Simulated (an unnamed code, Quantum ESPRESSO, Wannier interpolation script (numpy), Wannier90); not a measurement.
# Spin Hall response of TlBi2

How well does TlBi2 turn a charge current into a spin current?

Main program and level: unnamed code; PBE, plane waves, spinors with spin–orbit coupling; Wannier interpolation.

## 1. The starting structure

Symmetry: P6/mmm, No. 191, hexagonal system. Conventional cell: a = 5.709 Å, b = 5.709 Å, c = 3.394 Å, α = 90.00°, β = 90.00°, γ = 120.00°. Tl has 2 Tl at 3.39 Å and 12 Bi at 3.71 Å nearest. Nearest to Bi lie 5 Bi at 3.30 to 3.39 Å and 6 Tl at 3.71 Å. Farther neighbours are not listed.

Structure file:

```cif
data_structure
_symmetry_space_group_name_H-M 'P 1'
_symmetry_Int_Tables_number 1
_cell_length_a 5.7087
_cell_length_b 5.7087
_cell_length_c 3.3938
_cell_angle_alpha 90.000
_cell_angle_beta 90.000
_cell_angle_gamma 120.000
_cell_volume 95.78
loop_
_atom_site_label
_atom_site_type_symbol
_atom_site_fract_x
_atom_site_fract_y
_atom_site_fract_z
_atom_site_occupancy
Tl1 Tl 0.00000 0.00000 0.00000 1
Bi2 Bi 0.66667 0.33333 0.50000 1
Bi3 Bi 0.33333 0.66667 0.50000 1
```

The cell is taken from the Materials Project. The cell comes from a database of computed structures and need not be a phase that has been made.

## 2. The state with spin–orbit coupling

Without spin–orbit coupling the spin Hall conductivity of a non-magnetic crystal vanishes, so the run uses two-component states. It also sets the energy scale for the windows of the Wannier step. A path through the zone is solved too, as a test for the model.

Input file input.yaml:

```yaml
crystal:
  lattice:
    - [5.7086645028, 0.0, 0.0]
    - [-2.8543322514, 4.9438484811, 0.0]
    - [0.0, 0.0, 3.39375558]
  atoms:
    - { symbol: Tl, position: [0.0, 0.0, 0.0] }
    - { symbol: Bi, position: [0.66666667, 0.33333333, 0.5] }
    - { symbol: Bi, position: [0.33333333, 0.66666667, 0.5] }
kpoints:
  mp_grid: { grid: [4, 4, 6] }
  band_path:
    path:
      - [0.0, 0.0, 0.0]
      - [0.5, 0.0, 0.0]
      - [0.3333333333, 0.3333333333, 0.0]
      - [0.0, 0.0, 0.0]
      - [0.0, 0.0, 0.5]
      - [0.5, 0.0, 0.5]
    npoints: 15
scf:
  occupations: { method: fermi_dirac, width: 0.05 }
  n_extra_bands: 13
  max_iter: 120
hamiltonian:
  xc: pbe
  pseudopotentials: { kind: nc_fr }
magnetization:
  noncollinear: true
  spin_orbit: true
basis:
  ecutwfc: 720.0
output:
  write_bands: true
  eigenvalues: true
checkpoint:
  write: ck
```

The run is started by

```bash
dft run input.yaml --threads 4 --pin off --max-ram 9216MiB --backend cpu --events-out ev --progress --plain --runs-dir out
```

Numbers of over 12 decimals in the logs are rounded to 6 here.

The log of the run:

```text
Warning: basis.ecutwfc = 720 eV is below the records' recommended 897.975746 eV, and the density's cutoff is lower with it unless basis.ecutrho_ratio is high enough to keep the records' density cutoff: compare with a run at a higher cutoff
scf.n_extra_bands = 13 over 43 filled bands (N_el = 43.0): the run solves 56 bands
Engine: dft, aarch64-unknown-linux-gnu
Pseudopotentials: kind: nc_fr
Pseudopotential: Tl, nc_fr, valence charge 13, recommended cutoff 843.552974 eV (normal), Tl.nc_fr.paw (PseudoDojo's, or run here from an input of PseudoDojo's: the run reads no file of this project's for it)
Pseudopotential: Bi, nc_fr, valence charge 15, recommended cutoff 897.975746 eV (normal), Bi.nc_fr.paw (PseudoDojo's, or run here from an input of PseudoDojo's: the run reads no file of this project's for it)
Functional definition: PBE
  parameter kappa = 0.804
  parameter beta = 0.066725
  exchange = pbe_x(kappa = kappa, mu = beta*pi^2/3)
  correlation = pbe_c(beta = beta)
non-collinear run that drives no moment, with spin-orbit: no starting moment large enough to seed its density (crystal.atoms[].spin), no starting occupations that ask for one, no magnetisation constraint and no magnetic field, so the semilocal B_xc is pinned to zero
Crystal: 3 atoms, lattice volume = 95.781 Å³
Basis set: ecut = 720 eV, 4239 PW (Γ)
Bands: 56, of which v1, the nominal top of the filled ones, is band 43 counted from 1 (42 counted from 0)
Symmetry: 24 space group operations + 24 with time reversal
Magnetic group: BNS 191.234 (UNI 1464), of the structure as read, at distance tolerance 4.6e-5 Å
k-points: 16 of 96
Projection manifold: j_resolved (fully-relativistic pseudo-atomic orbitals)
Non-local potential: Tl, projectors of the file, l = 0: 2, l = 1: 4, l = 2: 4
Non-local potential: Bi, projectors of the file, l = 0: 2, l = 1: 4, l = 2: 4, l = 3: 4
Initial density: superposition of atomic densities (chi_scale 0.1, normalization cell, long waves kept (reshape's long-wave potential 0.00 eV rms))
Initial wavefunctions: pseudopotential atomic-orbital guess
Functional: x = pbe(κ = 0.804, μ = 0.219515), c = pbe(β = 0.066725)
SCF iter   1: F=—  HF=-6094.416357 eV  |F-HF|=—  |Δ(HF+E_count)|=         —  Δρ=1.54e-2  dr2=6.90e-1  dr2_m=0.00e0 (ungated)  ethr=3.10e-3  |M|=0.00e0 ∫|m|=0.00e0 μB  |m|>n=0.0e0 m-floor=0.0e0 τ_xc=0.0e0  β_m=0.30  ⟨swp⟩=8.2  Hψ=2176  notcnv=0  defer=18
preconditioner: auto → Kerker (q_TF=auto, 2.387 Å⁻¹)  [metal: Δε(μ)=0.049 eV  Ē_g=18.110 eV  σ=0.050 eV  W_gap=0.23  n_scr=26 (ndim 8)  ℏωp=24.9 eV  f_vac=0.000  D(μ)=2.55/eV (n_scr^D=8)]
spin=Noncollinear: Kerker preconditioning applied to the charge; magnetization (m_x, m_y, m_z) channels mix plain (no charge-response kernel on spin).
SCF iter   2: F=—  HF=-6094.323487 eV  |F-HF|=—  |Δ(HF+E_count)|=   9.29e-2  Δρ=1.15e-2  dr2=4.14e-1  dr2_m=0.00e0 (ungated)  ethr=1.61e-3  |M|=0.00e0 ∫|m|=0.00e0 μB  |m|>n=0.0e0 m-floor=0.0e0 τ_xc=0.0e0  β_m=0.65  ⟨swp⟩=1.1  Hψ=529  notcnv=0  defer=30
SCF iter   3: F=—  HF=-6094.191297 eV  |F-HF|=—  |Δ(HF+E_count)|=   1.32e-1  Δρ=3.09e-3  dr2=7.66e-3  dr2_m=0.00e0 (ungated)  ethr=9.63e-4  |M|=0.00e0 ∫|m|=0.00e0 μB  |m|>n=0.0e0 m-floor=0.0e0 τ_xc=0.0e0  β_m=0.82  ⟨swp⟩=3.9  Hψ=856  notcnv=0  defer=42
SCF iter   4: F=—  HF=-6094.188806 eV  |F-HF|=—  |Δ(HF+E_count)|=   2.49e-3  Δρ=8.92e-4  dr2=1.15e-3  dr2_m=0.00e0 (ungated)  ethr=1.78e-5  |M|=0.00e0 ∫|m|=0.00e0 μB  |m|>n=0.0e0 m-floor=0.0e0 τ_xc=0.0e0  β_m=0.81  ⟨swp⟩=2.1  Hψ=801  notcnv=0  defer=64
SCF iter   5: F=—  HF=-6094.188534 eV  |F-HF|=—  |Δ(HF+E_count)|=   2.71e-4  Δρ=2.57e-4  dr2=1.02e-4  dr2_m=0.00e0 (ungated)  ethr=2.67e-6  |M|=0.00e0 ∫|m|=0.00e0 μB  |m|>n=0.0e0 m-floor=0.0e0 τ_xc=0.0e0  β_m=0.91  ⟨swp⟩=2.1  Hψ=610  notcnv=0  defer=64
SCF iter   6: F=—  HF=-6094.188532 eV  |F-HF|=—  |Δ(HF+E_count)|=   2.92e-6  Δρ=5.99e-5  dr2=2.39e-6  dr2_m=0.00e0 (ungated)  ethr=2.38e-7  |M|=0.00e0 ∫|m|=0.00e0 μB  |m|>n=0.0e0 m-floor=0.0e0 τ_xc=0.0e0  β_m=0.95  ⟨swp⟩=2.0  Hψ=516  notcnv=0  defer=64
SCF iter   7: F=—  HF=-6094.188446 eV  |F-HF|=—  |Δ(HF+E_count)|=   8.53e-5  Δρ=1.57e-5  dr2=2.86e-7  dr2_m=0.00e0 (ungated)  ethr=5.55e-9  |M|=0.00e0 ∫|m|=0.00e0 μB  |m|>n=0.0e0 m-floor=0.0e0 τ_xc=0.0e0  β_m=0.98  ⟨swp⟩=2.8  Hψ=799  notcnv=0  defer=64
SCF iter   8: F=-6094.188446 eV  HF=-6094.188446 eV  |F-HF|=8.82e-10  |Δ(HF+E_count)|=   1.34e-8  Δρ=4.19e-6  dr2=1.66e-8  dr2_m=0.00e0 (ungated)  ethr=2.33e-10  |M|=0.00e0 ∫|m|=0.00e0 μB  |m|>n=0.0e0 m-floor=0.0e0 τ_xc=0.0e0  ⟨swp⟩=10.5  Hψ=1635  notcnv=0
SCF 1 converged in 8 iterations: F = -6094.188446 eV  dr2 = 1.66e-8
NSCF: frozen V_eff on 76 k-points
SCF converged after 8 iterations
Magnetization: |M| = 0.0000 μB,  M = (+0.0000, +0.0000, +0.0000) μB
Absolute magnetization: 0.0000 μB (∫|m|)
  site 0: m = (+0.0000, +0.0000, +0.0000) μB, |m| = 0.0000 μB  (R = 1.40 Å)
  site 1: m = (+0.0000, +0.0000, +0.0000) μB, |m| = 0.0000 μB  (R = 1.36 Å)
  site 2: m = (+0.0000, +0.0000, +0.0000) μB, |m| = 0.0000 μB  (R = 1.36 Å)
Free energy (F): -6094.188446 eV
Harris-Foulkes:  -6094.188446 eV  (|F-HF|=8.82e-10)
Internal energy: -6094.172002 eV  (E = F + TS)
E sigma→0 (E₀):  -6094.180224 eV
Entropy (-TS):   -0.016445 eV (-5.482 meV/atom)
Fermi energy:    10.673054 eV
--- Per-component energies (eV) ---
  E_band       = -171.209569
  E_kinetic    = 2972.114704
  E_local      = -3402.864210  (includes V_loc(G=0)·N_el)
  E_nonlocal   = -1112.618519
  E_hartree    = 1166.815353
  E_xc         = -1677.919697
  E_vxc        = -961.474722  (∫ρ·V_xc dr)
  E_ewald      = -4039.699632
  E_smearing   = -0.016445  (= −TS)
  E_closure    = -0.000000  (closes the sum)
  Σ components = -6094.188446   (vs F -6094.188446, Δ=0.00e0)
--- Band table (eV; the first three rows and the last of 16) ---
  k-point 0: bands = [... 39 lower, 8.1997, 8.3288, 8.3288, 9.3267, 9.3267, 12.8469, 12.8469, 15.7532, ... 9 higher]
  k-point 1: bands = [... 39 lower, 8.5049, 8.6308, 8.6308, 9.7740, 9.7740, 10.7575, 10.7575, 13.6678, ... 9 higher]
  k-point 2: bands = [... 39 lower, 8.1624, 9.2672, 9.2672, 10.2964, 10.2964, 10.7788, 10.7788, 11.0453, ... 9 higher]
  k-point 15: bands = [... 39 lower, 7.2042, 7.7933, 7.7933, 10.2663, 10.2663, 11.1453, 11.1453, 12.9437, ... 9 higher]
```

Elapsed: 27 s, on 4 threads of Arm Neoverse V2, shared host; peak memory 1.3 GiB; 1.8 min of CPU time.

Numbers from this step:

```yaml
fermi_energy: 10.67 eV
```

The run, held to time reversal, converged; its Fermi energy lies at 10.67 eV on this program's zero.

The cutoff lies under the one recommended for these potentials, to save time; total energies need not be converged at it.

## 3. The Wannier set

Hall sums need up to millions of k-points, far too many to solve directly. Wannier functions carry the Hamiltonian from a coarse mesh to any point. States in the frozen window are kept exactly on the mesh, and the wide outer window gives the s and p orbitals states to project on.

Trial orbitals: Tl 6s, Tl 6p, Tl 5d, Bi 6s, Bi 6p and Bi 5d (54 spinor functions). The windows are counted from the Fermi energy of the run before: outer to 12.8 eV above it, frozen to 2.2 eV.

input.yaml, the sections that differ from step 2:

```yaml
kpoints:
  mp_grid: { grid: [4, 4, 6] }
checkpoint:
  read: ck
  post_process_only: true
output:
  wannier:
    kmesh: [3, 3, 4]
    projections:
      - { species: Tl, l: s, shell: 6 }
      - { species: Tl, l: p, shell: 6 }
      - { species: Tl, l: d, shell: 5 }
      - { species: Bi, l: s, shell: 6 }
      - { species: Bi, l: p, shell: 6 }
      - { species: Bi, l: d, shell: 5 }
    seedname: w
    disentanglement:
      window: [-14.51, 23.43]
      frozen_window: [-14.51, 12.85]
      conv_tol: 1.0e-07
      mix: 1.0
    minimise: true
    conv_tol: 1.0e-05
    max_iter: 1500
    write_tb: true
# crystal, scf, hamiltonian, magnetization, basis: as in step 2
```

The log of the run:

```text
[...]
Crystal: 3 atoms, lattice volume = 95.781 Å³
Basis set: ecut = 720 eV, 4239 PW (Γ)
Bands: 56, of which v1, the nominal top of the filled ones, is band 43 counted from 1 (42 counted from 0)
[... 1 set-up line left out ...]
[...]
k-points: 16 of 96
Projection manifold: j_resolved (fully-relativistic pseudo-atomic orbitals)
[...]
Stability of the state it starts from, as read at its close in the noncollinear treatment: not read negative (Ritz values of 1 − χ₀K, real part plus size of imaginary part, from 0.91 to 1.5, by its mixing steps under the symmetry group of the SCF that read it)
[...]
NSCF: frozen V_eff on 16 k-points
SCF 1: post-processed at a frozen density
[...]
the Wannier pass solved 12 of the 36 points of its mesh, and has the states at the others by symmetry: states obtained by the crystal's operations at points that were solved too leave a residual of 3.64e-13 eV (read by the count's bands and the next), within 8.33e-6 eV
[...]
post-processed at a frozen density (a non-self-consistent diagonalisation pass)
Frozen density: held to its close (this run's Kohn–Sham map moves it by 0.992 times the closing residual that it is held to, a close tighter than 2.5e-8 e/Å³ being held as that figure; up to 4 times is held)
Magnetization: |M| = 0.0000 μB,  M = (+0.0000, +0.0000, +0.0000) μB
Absolute magnetization: 0.0000 μB (∫|m|)
  site 0: m = (+0.0000, +0.0000, +0.0000) μB, |m| = 0.0000 μB  (R = 1.40 Å)
  site 1: m = (+0.0000, +0.0000, +0.0000) μB, |m| = 0.0000 μB  (R = 1.36 Å)
  site 2: m = (+0.0000, +0.0000, +0.0000) μB, |m| = 0.0000 μB  (R = 1.36 Å)
Free energy (F): -6094.188446 eV
[...]
Internal energy: -6094.172002 eV  (E = F + TS)
E sigma→0 (E₀):  -6094.180224 eV
Entropy (-TS):   -0.016445 eV (-5.482 meV/atom)
Fermi energy:    10.673054 eV
[...]
--- Band table (eV; the first three rows and the last of 16) ---
  k-point 0: bands = [... 39 lower, 8.1997, 8.3288, 8.3288, 9.3267, 9.3267, 12.8469, 12.8469, 15.7532, ... 9 higher]
  k-point 1: bands = [... 39 lower, 8.5049, 8.6308, 8.6308, 9.7740, 9.7740, 10.7575, 10.7575, 13.6678, ... 9 higher]
  k-point 2: bands = [... 39 lower, 8.1624, 9.2672, 9.2672, 10.2964, 10.2964, 10.7788, 10.7788, 11.0453, ... 9 higher]
  k-point 15: bands = [... 39 lower, 7.2042, 7.7933, 7.7933, 10.2663, 10.2663, 11.1453, 11.1453, 12.9437, ... 9 higher]
Wannier search: line search 1 of at most 1500: gauge-dependent spread (as the search counts it) 26.0977965 Å², largest recent change 5.0e0 Å² and fall left 3.2e-2 Å² against conv_tol 1.0e-5 Å², 0 stops escaped
WARN: <dir> 4188 periodic images of 3968 elements of H(R) lie 4.88e-4 to 1.95e-3 Å beyond their element's nearest image, near the 9.77e-4 Å window within which an element is shared among its images; whether they share it moves the interpolated H(k) by 1.0e-1 eV (Frobenius norm, root mean square over the Brillouin zone); at the model's own mesh points H(k) does not change
```

The job ended after 45 s (4 threads; peak memory 1.1 GiB; 2.8 min of CPU time).

Read from the output:

```yaml
gauge_invariant_spread: 48.80 Å²
total_spread: 61.83 Å²
line_searches_of_the_spread: 85
subspace_iterations: 14
mean_miss_of_frozen_states_between_mesh_points: 0.009588 eV
```

## 4. Interpolation on dense meshes

The spin Berry curvature peaks sharply where spin–orbit coupling splits states near the Fermi energy, so the sum is repeated on finer meshes, and a temperature smooths the occupation step.

A script picks the subspace from the projections, lowers the spread by a short descent, and takes spin and orbital operators from the orthonormalised projections. Pairs of states closer than 0.02 eV are damped in the spin and orbital sums (the key broadening serves the optics alone). Meshes are rounded to multiples of the Wannier mesh, and the results are averaged over the point group, which imposes its zeros and equalities. The tops of the windows are set anew from the energies on the Wannier mesh. 

Input file berry.in:

```
seed = w
model = projections
fermi_energy = 10.67305
temperature = 300
threads = 4
electrons = 43
meshes = 15 15 20  36 36 48  51 51 68
reduce_mesh = true
outer_window = -14.51 21.80
frozen_window = -14.51 13.10
subspace_iterations = 15
spread_steps = 150
start = atomic
broadening = 0.1
bands_file = bands.tsv
path = 0 0 0  0.5 -0 0  0.33333333 0.33333333 0  0 0 0  0 0 0.5  0.5 -0 0.5
check_window = 1.5
```

The run is started by

```bash
python berry.py berry.in
```

The log of the run:

```text
Wannier interpolation of Berry-phase quantities

 bands 78, functions 54, k-points 36 (3 3 4), neighbours 8
 states in the outer window: 60 to 76; frozen: 42 to 52
 subspace: Omega_I = 49.6638 A^2 after 12 iterations; least singular value of the projections 3.96e-01; spread descent 150 steps; share on the trial orbitals 0.9969
 total spread 63.0213 A^2
   n      centre (A)                     spread (A^2)
   1   -0.7346    0.0566    0.0114     1.7295
   2    0.0490   -0.7357    0.0216     1.7299
   3   -0.0188    0.0105   -0.7061     1.6752
   4    0.0058   -0.0300   -0.7084     1.6824
   5    0.7505   -0.0493   -0.0173     1.7771
   6   -0.7498   -0.0449   -0.0097     1.7764
[...]
sums are averaged over 48 operations of the point group (24 with time reversal)
 Fermi level of the model for 43 electrons at 300 K: 10.6945 eV (+21 meV from the typed one)

 bands on the path within 1.5 eV of the Fermi level: miss against the run's own, r.m.s. 66.3 meV, largest 288 meV (609 levels)
 model ready after 25 s

 anomalous Hall conductivity at the Fermi level (S/cm)
   mesh            T = 0: yz          zx          xy    |  T: yz          zx          xy       seconds   points summed
   15   15   20          0.0         0.0         0.0  |         0.0         0.0         0.0       7.7      4500
   36   36   48          0.0         0.0         0.0  |         0.0         0.0         0.0       8.2      4788
   51   51   68          0.0         0.0         0.0  |         0.0         0.0         0.0      17.9     10692
 mesh 15 15 20: spin Hall z:xy x:yz y:zx     874.4     727.4     993.5; orbital    1387.1    1019.2     848.8; Nernst   0.000   0.000   0.000
 mesh 36 36 48: spin Hall z:xy x:yz y:zx     848.7     753.6     953.7; orbital    1400.2    1031.6     855.3; Nernst   0.000   0.000   0.000
 mesh 51 51 68: spin Hall z:xy x:yz y:zx     846.4     747.0     989.9; orbital    1404.1    1028.0     857.6; Nernst   0.000   0.000   0.000
 largest part removed by the averaging on the shifted mesh 15 15 20 (noise of model and mesh): ahc 7, shc 41, ohc 32

 at the Fermi level, T = 300 K: states below 43.001, density of states 1.562 /eV a cell
[...]
plasma energies xx yy zz (eV):    6.193    6.193    6.860
[...]
spin Hall conductivity ((hbar/e) S/cm); rows current, columns field
   x         0.0        0.0        0.0
             0.0        0.0      747.0
             0.0     -989.9        0.0
   y         0.0        0.0     -747.0
             0.0        0.0        0.0
           989.9        0.0        0.0
   z         0.0      846.4        0.0
          -846.4        0.0        0.0
             0.0        0.0        0.0
 orbital (atom-centred) Hall conductivity ((hbar/e) S/cm); rows current, columns field
   x         0.0        0.0        0.0
             0.0        0.0     1028.0
             0.0     -857.6        0.0
   y         0.0        0.0    -1028.0
             0.0        0.0        0.0
           857.6        0.0        0.0
   z         0.0     1404.1        0.0
         -1404.1        0.0        0.0
             0.0        0.0        0.0
[...]
done after 59 s
```

Wall time 59 s (4 threads); peak memory 0.48 GiB; 2.8 min of CPU time.

The model misses the run's bands near the Fermi energy by more than 50 meV r.m.s. or 400 meV, so its sums are not taken as properties.

Numbers from this step:

| Item | Value |
| --- | --- |
| least singular value of the projections | 0.3958 |
| miss along the path near the Fermi energy, r.m.s. | 0.06625 eV |
| miss along the path near the Fermi energy, largest | 0.2879 eV |

## 5. What came out

* Hall conductivities: none obtained

No Hall value is taken from this chain: the model missed its limits, as told above.

[Logs and program files are shortened in this print: banners, set-up blocks, solver, clock and traceback lines can be left out without a mark of their own.]

[Logs are printed without paths, hosts, clocks, repeated set-up lines and the standing remarks that a program may print on its own settings, such as how far it seeks lower states.]

[Hosts, paths, dates, database ids (printed as entryN), source tags and the programs' standing remarks are cut or masked in the printed files.]

[Where a cell is said to come from a database of computed structures, the database is the Materials Project.]

[Lattice constants of own cells that a recipe calls measured were typed without a cited source.]

[This study's Quantum ESPRESSO runs used version 7.5.]
